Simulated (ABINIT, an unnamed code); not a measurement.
# MgF2 (Sellaite): one start, several treatments of the self-energy

Aim: compare treatments of exchange, screening and correlation for the gap of MgF2 (Sellaite).

Calculated with ABINIT 10.8.3; PBEsol and many-body steps on it, plane waves.

Report form: the programs' logs are mostly left out.

## Step 1: Starting point

Symmetry: P4_2/mnm, No. 136, tetragonal system. Conventional cell: a = 4.625 Å, b = 4.625 Å, c = 3.052 Å, α = 90.00°, β = 90.00°, γ = 90.00°. Nearest to Mg lie 6 F at 1.98 to 2.00 Å. Nearest to F lie 3 Mg at 1.98 to 2.00 Å. Farther neighbours and most contacts between anions are not listed.

The cell and positions come from the Crystallography Open Database and are kept as given unless a step says otherwise.

## Step 2: Empty states on the mesh, 2×2×4 mesh, 138 bands

This step: ABINIT 10.8.3; DFT, PBEsol, plane waves, norm-conserving pseudopotentials.

The sums over transitions need many empty states on a uniform mesh; this step solves for them.

run.abi reads:

```
acell 3*1.0 Angstrom
rprim 
  4.625000000000 0.000000000000 0.000000000000
  0.000000000000 4.625000000000 0.000000000000
  0.000000000000 0.000000000000 3.052000000000
ntypat 2
znucl 12 9
natom 6
typat 1 1 2 2 2 2
xred 
  0.000000000000 0.000000000000 0.000000000000
  0.500000000000 0.500000000000 0.500000000000
  0.303000000000 0.303000000000 0.000000000000
  0.197000000000 0.803000000000 0.500000000000
  0.697000000000 0.697000000000 0.000000000000
  0.803000000000 0.197000000000 0.500000000000
pp_dirpath "pseudos"
pseudos "Mg.upf, F.upf"
ecut 38
ngkpt 2 2 4
nshiftk 1
shiftk 0 0 0
kptopt 1
chksymbreak 0
irdden 1
istwfk *1
nband 138
prtvol 0
optdriver 6
gwr_task "HDIAGO"
paral_kgb 0
occopt 1
indata_prefix "in"
outdata_prefix "out"
tmpdata_prefix "tmp"
```

Launch:

```
> OMP_NUM_THREADS=1 mpirun -n 4 abinit run.abi > log
```

It took 5.8 min on 4 MPI ranks of Arm Neoverse N1, shared host; peak memory 5.4 GiB.

This step gave:

| Quantity | Value |
| --- | --- |
| gap | 6.970 eV |
| k of the valence top | 0, 0, 0 |
| k of the conduction bottom | 0, 0, 0 |
| least direct gap | 6.970 eV |
| k points computed | 9 |
| lowest point of the top converged band, above the valence top | 76.0978 eV |

On this mesh the gap is 6.970 eV.

The density comes from a self-consistent run that is not shown.

## Step 3: Screening, 2×2×4 mesh, 67 bands, screening to 114.3 eV

The RPA dielectric matrix is built and inverted for each q.

This step: RPA screening on PBEsol, plane waves, norm-conserving pseudopotentials.

run.abi, as its differences from that of step 2:

```diff
@@ -24,10 +24,11 @@
 chksymbreak 0
-irdden 1
 istwfk *1
-nband 138
-prtvol 0
-optdriver 6
-gwr_task "HDIAGO"
-paral_kgb 0
 occopt 1
+irdwfk 1
+optdriver 3
+nband 67
+ecuteps 4.2
+inclvkb 2
+awtr 1
+symchi 1
 indata_prefix "in"
```

Wall time 37 s (4 MPI ranks); peak memory 1.1 GiB; 2.4 min of CPU time.

This step gave:

* ε∞ with local fields, on this mesh, along the program's q direction: 1.949
* the same without local fields: 2.027
* plasma frequency: 31.84 eV
* plane waves in the screening matrix: 181

Local fields lower ε∞ by 4 %. On a Γ-centred mesh this coarse the value itself is usually too large, while a short band sum pulls it down.

## Step 4: G0W0, Godby-Needs plasmon pole

The self-energy is evaluated for the states that the input lists, and the levels follow from it, in one-shot runs by the linearised quasiparticle equation.

This step: G0W0 on PBEsol, plane waves, norm-conserving pseudopotentials.

run.abi, as its differences from that of step 3:

```diff
@@ -27,8 +27,15 @@
 irdwfk 1
-optdriver 3
+optdriver 4
 nband 67
+gwcalctyp 0
+ecutsigx 38
+symsigma 1
+nkptgw 1
+kptgw 
+  0.0000000000 0.0000000000 0.0000000000
+bdgw 
+  22 27
 ecuteps 4.2
-inclvkb 2
-awtr 1
-symchi 1
+irdscr 1
+ppmodel 1
 indata_prefix "in"
```

The job ended after 6.7 s (4 MPI ranks; peak memory 0.81 GiB; 27 s of CPU time).

This step gave:

```
G0W0 gap on the points computed              : 11.37 eV
starting gap on the mesh                     : 6.970 eV
k of the valence top                         : 0, 0, 0
k of the conduction bottom                   : 0, 0, 0
Z at the valence top                         : 0.833
Z at the conduction bottom                   : 0.9
least direct G0W0 gap on the computed points : 11.37 eV
```

The gap on the mesh goes from 6.97 eV to 11.37 eV, a correction of +4.40 eV.

## Step 5: G0W0, Engel-Farid plasmon pole

run.abi, as its differences from that of step 4:

```diff
@@ -39,3 +39,3 @@
 irdscr 1
-ppmodel 1
+ppmodel 4
 indata_prefix "in"
```

Run time: 5.4 s. Hardware: 4 MPI ranks; peak memory 0.69 GiB.

This step gave:

- G0W0 gap on the points computed: 11.37 eV
- starting gap on the mesh: 6.970 eV
- k of the valence top: 0, 0, 0
- k of the conduction bottom: 0, 0, 0
- Z at the valence top: 0.854
- Z at the conduction bottom: 0.915
- least direct G0W0 gap on the computed points: 11.37 eV

Against G0W0 in ABINIT (2×2×4 mesh, 67 bands, screening to 114.3 eV, Godby-Needs plasmon pole), the gap moves by +0.002 eV.

## Step 6: G0W0, Hybertsen-Louie plasmon pole

run.abi, as its differences from that of step 5:

```diff
@@ -39,3 +39,3 @@
 irdscr 1
-ppmodel 4
+ppmodel 2
 indata_prefix "in"
```

Wall time 6.6 s (4 MPI ranks); peak memory 0.8 GiB; 26 s of CPU time.

This step gave:

```
G0W0 gap on the points computed              : 11.94 eV
starting gap on the mesh                     : 6.970 eV
k of the valence top                         : 0, 0, 0
k of the conduction bottom                   : 0, 0, 0
least direct G0W0 gap on the computed points : 11.94 eV
```

Against G0W0 in ABINIT (2×2×4 mesh, 67 bands, screening to 114.3 eV, Godby-Needs plasmon pole), the gap moves by +0.566 eV.

## Step 7: One-shot COHSEX

This step: one-shot COHSEX on PBEsol, plane waves, norm-conserving pseudopotentials.

run.abi, as its differences from that of step 6:

```diff
@@ -29,3 +29,3 @@
 nband 67
-gwcalctyp 0
+gwcalctyp 7
 ecutsigx 38
@@ -39,3 +39,2 @@
 irdscr 1
-ppmodel 2
 indata_prefix "in"
```

Elapsed: 4.1 s, on 4 MPI ranks; peak memory 0.75 GiB.

Numbers from this step:

```yaml
quasiparticle_gap_on_the_points_computed: 12.75 eV
starting_gap_on_the_mesh: 6.970 eV
k_of_the_valence_top: 0, 0, 0
k_of_the_conduction_bottom: 0, 0, 0
least_direct_quasiparticle_gap_on_the_computed_points: 12.75 eV
```

Against G0W0 in ABINIT (2×2×4 mesh, 67 bands, screening to 114.3 eV, Godby-Needs plasmon pole), the gap moves by +1.384 eV.

## Step 8: One-shot Hartree-Fock

This step: one-shot Hartree-Fock on PBEsol, plane waves, norm-conserving pseudopotentials.

run.abi, as its differences from that of step 7:

```diff
@@ -28,4 +28,4 @@
 optdriver 4
-nband 67
-gwcalctyp 7
+nband 28
+gwcalctyp 5
 ecutsigx 38
@@ -37,4 +37,4 @@
   22 27
-ecuteps 4.2
-irdscr 1
+ixc_sigma 40
+fftgw 31
 indata_prefix "in"
```

Wall time 3.7 s (4 MPI ranks); peak memory 0.71 GiB; 14 s of CPU time.

This step gave:

* quasiparticle gap on the points computed: 19.60 eV
* starting gap on the mesh: 6.970 eV
* k of the valence top: 0, 0, 0
* k of the conduction bottom: 0, 0, 0
* least direct quasiparticle gap on the computed points: 19.60 eV

Against G0W0 in ABINIT (2×2×4 mesh, 67 bands, screening to 114.3 eV, Godby-Needs plasmon pole), the gap moves by +8.226 eV.

## Step 9: Screening, 2×2×4 mesh, 67 bands, screening to 114.3 eV

This step: RPA screening on PBEsol, plane waves, norm-conserving pseudopotentials.

run.abi, as its differences from that of step 8:

```diff
@@ -27,14 +27,14 @@
 irdwfk 1
-optdriver 4
-nband 28
-gwcalctyp 5
-ecutsigx 38
-symsigma 1
-nkptgw 1
-kptgw 
-  0.0000000000 0.0000000000 0.0000000000
-bdgw 
-  22 27
-ixc_sigma 40
-fftgw 31
+optdriver 3
+nband 67
+ecuteps 4.2
+inclvkb 2
+awtr 1
+symchi 1
+gwcalctyp 2
+nfreqre 16
+freqremax 40 eV
+nfreqim 8
+spmeth 1
+nomegasf 120
 indata_prefix "in"
```

Run time: 44 s. Hardware: 4 MPI ranks; peak memory 1.3 GiB; 2.9 min of CPU time.

Numbers from this step:

| Property | Result |
| --- | --- |
| ε∞ with local fields, on this mesh, along the program's q direction | 1.950 |
| the same without local fields | 2.028 |
| plasma frequency | 31.84 eV |
| plane waves in the screening matrix | 181 |

## Step 10: G0W0, contour deformation

This step: G0W0 on PBEsol, plane waves, norm-conserving pseudopotentials.

run.abi, as its differences from that of step 9:

```diff
@@ -27,14 +27,14 @@
 irdwfk 1
-optdriver 3
+optdriver 4
 nband 67
+gwcalctyp 2
+ecutsigx 38
+symsigma 1
+nkptgw 1
+kptgw 
+  0.0000000000 0.0000000000 0.0000000000
+bdgw 
+  22 27
 ecuteps 4.2
-inclvkb 2
-awtr 1
-symchi 1
-gwcalctyp 2
-nfreqre 16
-freqremax 40 eV
-nfreqim 8
-spmeth 1
-nomegasf 120
+irdscr 1
 indata_prefix "in"
```

Run time: 5.7 s. Hardware: 4 MPI ranks; peak memory 0.85 GiB; 23 s of CPU time.

This step gave:

```
G0W0 gap on the points computed              : 11.35 eV
starting gap on the mesh                     : 6.970 eV
k of the valence top                         : 0, 0, 0
k of the conduction bottom                   : 0, 0, 0
least direct G0W0 gap on the computed points : 11.35 eV
```

Against G0W0 in ABINIT (2×2×4 mesh, 67 bands, screening to 114.3 eV, Godby-Needs plasmon pole), the gap moves by −0.025 eV.

## Step 11: The runs together

Times are wall times on 4 MPI ranks of Arm Neoverse N1, shared host, good to a factor of about two. A run's time includes the screening step that it read.

```
                               run   mesh  bands  screening cutoff (eV)  DFT gap (eV)  gap on the mesh (eV)  direct (eV)  ε∞ used   time
    G0W0, Godby-Needs plasmon pole  2×2×4     67                  114.3         6.970                11.370       11.370     1.95   43 s
    G0W0, Engel-Farid plasmon pole  2×2×4     67                  114.3         6.970                11.372       11.372     1.95   42 s
G0W0, Hybertsen-Louie plasmon pole  2×2×4     67                  114.3         6.970                11.936       11.936     1.95   43 s
                   one-shot COHSEX  2×2×4     67                  114.3         6.970                12.754       12.754     1.95   41 s
             one-shot Hartree-Fock  2×2×4      -                      -         6.970                19.596       19.596        -  3.7 s
         G0W0, contour deformation  2×2×4     67                  114.3         6.970                11.345       11.345     1.95   49 s
```

## Step 12: Results

| Item | Value |
| --- | --- |
| G0W0, Godby-Needs plasmon pole | 11.370 eV |
| G0W0, Engel-Farid plasmon pole | 11.372 eV |
| G0W0, Hybertsen-Louie plasmon pole | 11.936 eV |
| one-shot COHSEX | 12.754 eV |
| one-shot Hartree-Fock | 19.596 eV |
| G0W0, contour deformation | 11.345 eV |
| known limits | not at the basis limit; coarse k mesh |

In words: G0W0, Engel-Farid plasmon pole: +0.002 eV against G0W0, Godby-Needs plasmon pole. G0W0, Hybertsen-Louie plasmon pole: +0.566 eV against G0W0, Godby-Needs plasmon pole. One-shot COHSEX: +1.384 eV against G0W0, Godby-Needs plasmon pole. One-shot Hartree-Fock: +8.226 eV against G0W0, Godby-Needs plasmon pole. G0W0, contour deformation: −0.025 eV against G0W0, Godby-Needs plasmon pole. Bare exchange alone opens the gap to 19.60 eV; against G0W0, correlation takes back 8.23 eV. Static COHSEX lies above G0W0: it lacks the factor Z and overstates the Coulomb hole of the filled states. Bands and cutoff are finite, so the gap is not at the basis limit. The miss can reach some tenths of an eV and take either sign; the mesh is an error of its own. In the G0W0 runs levels were corrected at 1 k point alone, so a gap called «on the mesh» is the least over those, and an edge elsewhere would be missed. The 2×2×4 mesh is coarse for this cell, which bears on the long-range parts of exchange and screening.

[Paths, hosts, dates, memory and timing lines, banners, echoed tables and standing remarks are left out of the program output.]

[Logs are printed without paths, hosts, clocks, repeated set-up lines and the standing remarks that a program may print on its own settings, such as how far it seeks lower states.]

[Runs of the session that timed out or met a known fault of the program may be left out.]

[Hosts, paths, dates, database ids (printed as entryN), source tags and the programs' standing remarks are cut or masked in the printed files.]

[G0W0 gaps are taken among the corrected bands and points alone; a level outside them can change the order at an edge.]

[Where the unnamed code stands beside ABINIT at settings called matched, ABINIT's density can come from a denser mesh and the files from another edition; pairs whose starting gaps differed by over 0.03 eV were left out, so agreement reads better than it is.]
